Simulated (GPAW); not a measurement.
# Dielectric function and optical constants of MgTe, part 2 of 2

Aim: the dielectric function of MgTe, and the optical constants that follow from it.

GPAW 26.7.0; DFT, LDA, plane-wave PAW (GPAW data sets), scalar-relativistic, RPA, optical limit.

So far. Step 2 (Ground state): There is a gap, 2.33 eV on this mesh (points off the mesh can give less), so no carriers' term is needed.

**4. Dielectric function, RPA**

Local fields let the induced charge screen the field inside the cell, which as a rule lowers ε, most along directions where the density is uneven.

This step: DFT, LDA, plane-wave PAW (GPAW data sets), scalar-relativistic, RPA, optical limit (GPAW 26.7.0).

df.py reads:

```python
from gpaw.response.df import DielectricFunction

df = DielectricFunction('full.gpw', frequencies={'type': 'nonlinear', 'domega0': 0.03, 'omega2': 8},
                        ecut=30,
                        eta=0.2,
                        nbands=76,
                        txt='df.txt')
for direction in ['x', 'z']:
    df.get_dielectric_function(xc='RPA', direction=direction, filename=f'df_{direction}.csv')
```

On the command line:

```
$ OMP_NUM_THREADS=1 python df.py
```

Numbers of over 12 decimals in the logs are rounded to 6 here.

The program printed:

```text
Using integrator: PointIntegrator
NonLinearFrequencyDescriptor(from 0.000 to 106.549 eV, 546 points)
Nonperiodic BCs:  [False False False]
Using integrator: PointIntegrator
NonLinearFrequencyDescriptor(from 0.000 to 106.549 eV, 546 points)
Nonperiodic BCs:  [False False False]

Calculating chi0 body with:
    Ground state adapter containing:
    Number of spins: 1
    Number of kpoints: 864
    Number of irreducible kpoints: 100
    Number of completely occupied states: 16
    Number of partially occupied states: 16

    Linear response parametrization:
    q_c: [0.0, 0.0, 0.0]
    Number of frequency points: 546
    Planewave cutoff: 30.0
    Number of bands: 76
    Number of planewaves: 43
    Broadening (eta): 0.2

Integrating chi0 body.

Symmetries of q_c:
    Direct symmetries (Uq -> q): 6
    Indirect symmetries (TUq -> q): 6
In total 12 allowed symmetries.

100 groups of equivalent kpoints. 88.425926% reduction.

Integral kind: spectral function

Calculating chi0 optical extensions with:
    Ground state adapter containing:
    Number of spins: 1
    Number of kpoints: 864
    Number of irreducible kpoints: 100
    Number of completely occupied states: 16
    Number of partially occupied states: 16

    Linear response parametrization:
    Number of frequency points: 546
    Planewave cutoff: 30.0
    Number of bands: 76
    Number of planewaves: 43
    Broadening (eta): 0.2
Integrating chi0 head and wings.

Symmetries of q_c:
    Direct symmetries (Uq -> q): 6
    Indirect symmetries (TUq -> q): 6
In total 12 allowed symmetries.

100 groups of equivalent kpoints. 88.425926% reduction.

Integral kind: spectral function wings
```

Elapsed: 75 s, on 1 thread of Arm Neoverse V1, shared host; peak memory 0.27 GiB.

This step gave:

| Item | Value |
| --- | --- |
| electronic dielectric constant ε∞, mean over x, y and z (by symmetry where fewer were run) | 5.289 |
| main peak of Im epsilon, first axis | 4.455 eV |
| centre of weight of the strongest loss peak in the window | 13.26 eV |

Some rows of df_x.csv (energy; Re and Im without local fields; Re and Im with them):

```text
0.000000, 6.154171, 0.000000, 5.218270, 0.000000
0.555532, 6.221975, 0.050082, 5.272406, 0.040015
1.143969, 6.458084, 0.115659, 5.461318, 0.092761
1.768324, 6.968524, 0.229333, 5.872478, 0.186225
2.431988, 8.027122, 0.619041, 6.730367, 0.535379
3.138794, 9.874256, 1.941992, 8.104826, 1.698412
3.893091, 12.009048, 7.354530, 9.388437, 5.827377
4.699832, 3.268193, 12.608422, 2.991045, 9.537658
5.564682, 0.206582, 8.627544, 0.664870, 6.017376
6.494155, -2.504670, 6.590076, -0.523269, 5.033486
7.495775, -2.548865, 3.492273, -1.133214, 3.387583
8.578281, -2.033843, 1.792445, -1.328334, 2.175581
9.751884, -1.285367, 1.000106, -0.973743, 1.276752
11.028587, -0.653102, 0.594107, -0.498981, 0.717872
12.422601, -0.130738, 0.504476, 0.018640, 0.471998
13.950874, 0.048987, 0.362463, 0.204323, 0.353994
15.633783, 0.204860, 0.302150, 0.386392, 0.324452
17.496047, 0.337787, 0.218083, 0.515080, 0.271245
19.567954, 0.463252, 0.149342, 0.607141, 0.244731
```

Values under the direct gap are tails of Lorentzian lines. Table of Im ε by photon energy; read off at these points:

| photon energy (eV) | E ∥ x | E ∥ z |
| --- | --- | --- |
| 0.00 | 0 | 0 |
| 0.50 | 0.0358 | 0.0410 |
| 1.00 | 0.0781 | 0.0905 |
| 1.50 | 0.138 | 0.165 |
| 2.00 | 0.248 | 0.329 |
| 2.50 | 0.597 | 0.863 |
| 3.00 | 1.35 | 1.45 |
| 3.50 | 2.89 | 3.72 |
| 4.00 | 6.78 | 8.81 |
| 4.38 | 9.96 | 10.8 |
| 4.50 | 10.1 | 10.0 |
| 5.00 | 7.91 | 7.12 |
| 5.50 | 6.08 | 6.21 |
| 6.00 | 5.78 | 5.59 |
| 6.50 | 5.03 | 4.55 |
| 7.00 | 4.27 | 4.35 |
| 7.50 | 3.38 | 3.32 |
| 8.00 | 2.99 | 2.88 |
| 8.50 | 2.29 | 2.18 |
| 9.00 | 1.86 | 1.57 |
| 9.50 | 1.50 | 1.49 |
| 10.00 | 1.13 | 1.09 |
| 10.50 | 0.894 | 0.994 |
| 11.00 | 0.730 | 0.730 |
| 11.50 | 0.552 | 0.629 |
| 12.00 | 0.454 | 0.584 |
| 12.50 | 0.471 | 0.452 |
| 13.00 | 0.462 | 0.441 |
| 13.50 | 0.419 | 0.360 |
| 14.00 | 0.347 | 0.340 |
| 14.50 | 0.329 | 0.312 |
| 15.00 | 0.385 | 0.316 |
| 15.50 | 0.338 | 0.339 |
| 16.00 | 0.324 | 0.313 |
| 16.50 | 0.310 | 0.270 |
| 17.00 | 0.283 | 0.286 |
| 17.50 | 0.271 | 0.267 |
| 18.00 | 0.261 | 0.273 |
| 18.50 | 0.252 | 0.255 |
| 19.00 | 0.251 | 0.253 |
| 19.50 | 0.243 | 0.249 |

Table of Re ε by photon energy:

| photon energy (eV) | E ∥ x | E ∥ z |
| --- | --- | --- |
| 0.0 | 5.22 | 5.43 |
| 0.5 | 5.26 | 5.48 |
| 1.0 | 5.40 | 5.64 |
| 1.5 | 5.66 | 5.95 |
| 2.0 | 6.11 | 6.50 |
| 2.5 | 6.83 | 7.29 |
| 3.0 | 7.75 | 8.23 |
| 3.5 | 9.08 | 9.93 |
| 4.0 | 9.22 | 8.72 |
| 4.5 | 4.66 | 1.95 |
| 5.0 | 0.736 | 1.80 |
| 5.5 | 0.630 | 0.466 |
| 6.0 | 0.0160 | -0.484 |
| 6.5 | -0.529 | -0.752 |
| 7.0 | -1.20 | -1.01 |
| 7.5 | -1.13 | -1.24 |
| 8.0 | -1.32 | -1.18 |
| 8.5 | -1.35 | -1.55 |
| 9.0 | -1.10 | -0.998 |
| 9.5 | -1.05 | -0.971 |
| 10.0 | -0.862 | -0.704 |
| 10.5 | -0.634 | -0.568 |
| 11.0 | -0.508 | -0.448 |
| 11.5 | -0.338 | -0.295 |
| 12.0 | -0.0952 | -0.144 |
| 12.5 | 0.0371 | -0.0773 |
| 13.0 | 0.0897 | 0.0512 |
| 13.5 | 0.155 | 0.130 |
| 14.0 | 0.216 | 0.235 |
| 14.5 | 0.347 | 0.303 |
| 15.0 | 0.358 | 0.369 |
| 15.5 | 0.370 | 0.415 |
| 16.0 | 0.430 | 0.418 |
| 16.5 | 0.440 | 0.456 |
| 17.0 | 0.469 | 0.507 |
| 17.5 | 0.515 | 0.520 |
| 18.0 | 0.534 | 0.546 |
| 18.5 | 0.562 | 0.554 |
| 19.0 | 0.576 | 0.577 |
| 19.5 | 0.605 | 0.592 |

Values under the direct gap are tails of Lorentzian lines. The Im ε, E ∥ x by photon energy; read off at these points:

| photon energy (eV) | without local fields | with local fields |
| --- | --- | --- |
| 0.0 | 0 | 0 |
| 1.0 | 0.0975 | 0.0781 |
| 2.0 | 0.302 | 0.248 |
| 3.0 | 1.53 | 1.35 |
| 4.0 | 8.71 | 6.78 |
| 4.4 | 13.4 | 10.0 |
| 4.5 | 13.3 | 10.1 |
| 5.0 | 10.3 | 7.91 |
| 6.0 | 8.04 | 5.78 |
| 7.0 | 4.63 | 4.27 |
| 8.0 | 2.70 | 2.99 |
| 9.0 | 1.55 | 1.86 |
| 10.0 | 0.897 | 1.13 |
| 11.0 | 0.603 | 0.730 |
| 12.0 | 0.467 | 0.454 |
| 13.0 | 0.482 | 0.462 |
| 14.0 | 0.359 | 0.347 |
| 15.0 | 0.367 | 0.385 |
| 16.0 | 0.298 | 0.324 |
| 17.0 | 0.229 | 0.283 |
| 18.0 | 0.189 | 0.261 |
| 19.0 | 0.158 | 0.251 |

Table of refractive index n and extinction k by photon energy:

| photon energy (eV) | n, E ∥ x | k, E ∥ x | n, E ∥ z | k, E ∥ z |
| --- | --- | --- | --- | --- |
| 0 | 2.28 | 0 | 2.33 | 0 |
| 1 | 2.32 | 0.0168 | 2.38 | 0.0191 |
| 2 | 2.47 | 0.0502 | 2.55 | 0.0645 |
| 3 | 2.79 | 0.241 | 2.88 | 0.251 |
| 4 | 3.21 | 1.05 | 3.25 | 1.36 |
| 5 | 2.08 | 1.90 | 2.14 | 1.66 |
| 6 | 1.70 | 1.70 | 1.60 | 1.75 |
| 7 | 1.27 | 1.68 | 1.31 | 1.65 |
| 8 | 0.987 | 1.52 | 0.983 | 1.47 |
| 9 | 0.727 | 1.28 | 0.657 | 1.20 |
| 10 | 0.530 | 1.07 | 0.546 | 1.00 |
| 11 | 0.437 | 0.836 | 0.452 | 0.807 |
| 12 | 0.429 | 0.529 | 0.478 | 0.611 |
| 13 | 0.529 | 0.436 | 0.497 | 0.443 |
| 14 | 0.559 | 0.310 | 0.569 | 0.299 |
| 15 | 0.665 | 0.289 | 0.654 | 0.242 |
| 16 | 0.696 | 0.233 | 0.686 | 0.228 |
| 17 | 0.713 | 0.199 | 0.738 | 0.194 |
| 18 | 0.751 | 0.174 | 0.760 | 0.179 |
| 19 | 0.776 | 0.162 | 0.777 | 0.163 |

Values under the direct gap are tails of Lorentzian lines. Table of loss function −Im 1/ε at q → 0 by energy loss; read off at these points:

| energy loss (eV) | E ∥ x | E ∥ z |
| --- | --- | --- |
| 0.00 | 0 | 0 |
| 0.50 | 0.00129 | 0.00136 |
| 1.00 | 0.00268 | 0.00284 |
| 1.50 | 0.00430 | 0.00466 |
| 2.00 | 0.00664 | 0.00777 |
| 2.50 | 0.0127 | 0.0160 |
| 3.00 | 0.0218 | 0.0207 |
| 3.50 | 0.0318 | 0.0331 |
| 4.00 | 0.0518 | 0.0573 |
| 4.50 | 0.0818 | 0.0961 |
| 5.00 | 0.125 | 0.132 |
| 5.50 | 0.163 | 0.160 |
| 6.00 | 0.173 | 0.177 |
| 6.50 | 0.197 | 0.214 |
| 7.00 | 0.217 | 0.218 |
| 7.50 | 0.266 | 0.264 |
| 8.00 | 0.280 | 0.297 |
| 8.50 | 0.324 | 0.304 |
| 9.00 | 0.398 | 0.453 |
| 9.50 | 0.447 | 0.471 |
| 10.00 | 0.559 | 0.646 |
| 10.50 | 0.744 | 0.758 |
| 11.00 | 0.924 | 0.996 |
| 11.50 | 1.32 | 1.30 |
| 12.00 | 2.11 | 1.61 |
| 12.50 | 2.11 | 2.15 |
| 13.00 | 2.09 | 2.24 |
| 13.34 | 2.12 | 2.51 |
| 13.50 | 2.10 | 2.46 |
| 13.86 | 2.15 | 2.11 |
| 14.00 | 2.08 | 1.99 |
| 14.50 | 1.44 | 1.65 |
| 15.00 | 1.39 | 1.34 |
| 15.50 | 1.35 | 1.18 |
| 16.00 | 1.12 | 1.15 |
| 16.50 | 1.07 | 0.961 |
| 17.00 | 0.944 | 0.844 |
| 17.50 | 0.800 | 0.782 |
| 18.00 | 0.739 | 0.732 |
| 18.50 | 0.664 | 0.686 |
| 19.00 | 0.637 | 0.637 |
| 19.50 | 0.573 | 0.603 |

At chosen wavelengths:

| wavelength (nm) | n x | k x | R (%) x | 1/α x | n z | k z | R (%) z | 1/α z |
| --- | --- | --- | --- | --- | --- | --- | --- | --- |
| 1550 | 2.31 | 0.013 | 15.7 | 9.5 µm | 2.36 | 0.015 | 16.4 | 8.4 µm |
| 800 | 2.39 | 0.031 | 16.8 | 2.1 µm | 2.45 | 0.036 | 17.6 | 1.8 µm |
| 450 | 2.71 | 0.171 | 21.5 | 210 nm | 2.74 | 0.240 | 22.0 | 149 nm |
| 405 | 2.83 | 0.261 | 23.1 | 124 nm | 2.93 | 0.281 | 24.5 | 115 nm |
| 308 | 3.22 | 1.093 | 32.2 | 22 nm | 3.24 | 1.407 | 35.0 | 17 nm |
| 248 | 2.08 | 1.899 | 36.5 | 10 nm | 2.14 | 1.664 | 32.2 | 12 nm |
| 193 | 1.53 | 1.673 | 33.5 | 9.2 nm | 1.42 | 1.663 | 34.1 | 9.2 nm |

Below the direct gap, k and the depth come from the tails of the Lorentzian lines, not from transitions.

Rows near the edge hang on the gap, which this functional as a rule makes too small, and phonon-assisted absorption is left out.

At 1064 nm the birefringence n(z) − n(x) is +0.053: the crystal is uniaxial positive at this level.

**5. Results**

```
electronic dielectric constant ε∞, mean over x, y and z (by symmetry where fewer were run) (RPA) : 5.29
main peak of Im epsilon, first axis                                                              : 4.46 eV
centre of weight of the strongest loss peak in the window, first axis                            : 13.3 eV
```

**Reading.** At this level (LDA, RPA) MgTe has a mean ε∞ = 5.29 and n = 2.31 at 1550 nm (E ∥ x), and Im ε peaks at 4.5 eV (E ∥ x). On the mesh the gap is 2.33 eV and the least direct gap 2.33 eV. Local fields change the static value along x from 6.15 to 5.22 (-15 %). The static values by axis are 5.22 (x), 5.43 (z). At 1064 nm the birefringence n(z) − n(x) is +0.053: the crystal is uniaxial positive at this level. Excitons and phonon-assisted transitions are missing; LDA gaps are as a rule too small, which pulls the onset down and ε∞ up. Spin-orbit coupling is left out although heavy atoms are present. The sum runs over mesh points, so small or evenly spaced maxima can still be ripples of the mesh.

[Machine, clock and banner lines and Python warnings are left out of the logs.]

[Logs are printed without paths, hosts, clocks, repeated set-up lines and the standing remarks that a program may print on its own settings, such as how far it seeks lower states.]

[Hosts, paths, dates, database ids (printed as entryN), source tags and the programs' standing remarks are cut or masked in the printed files.]
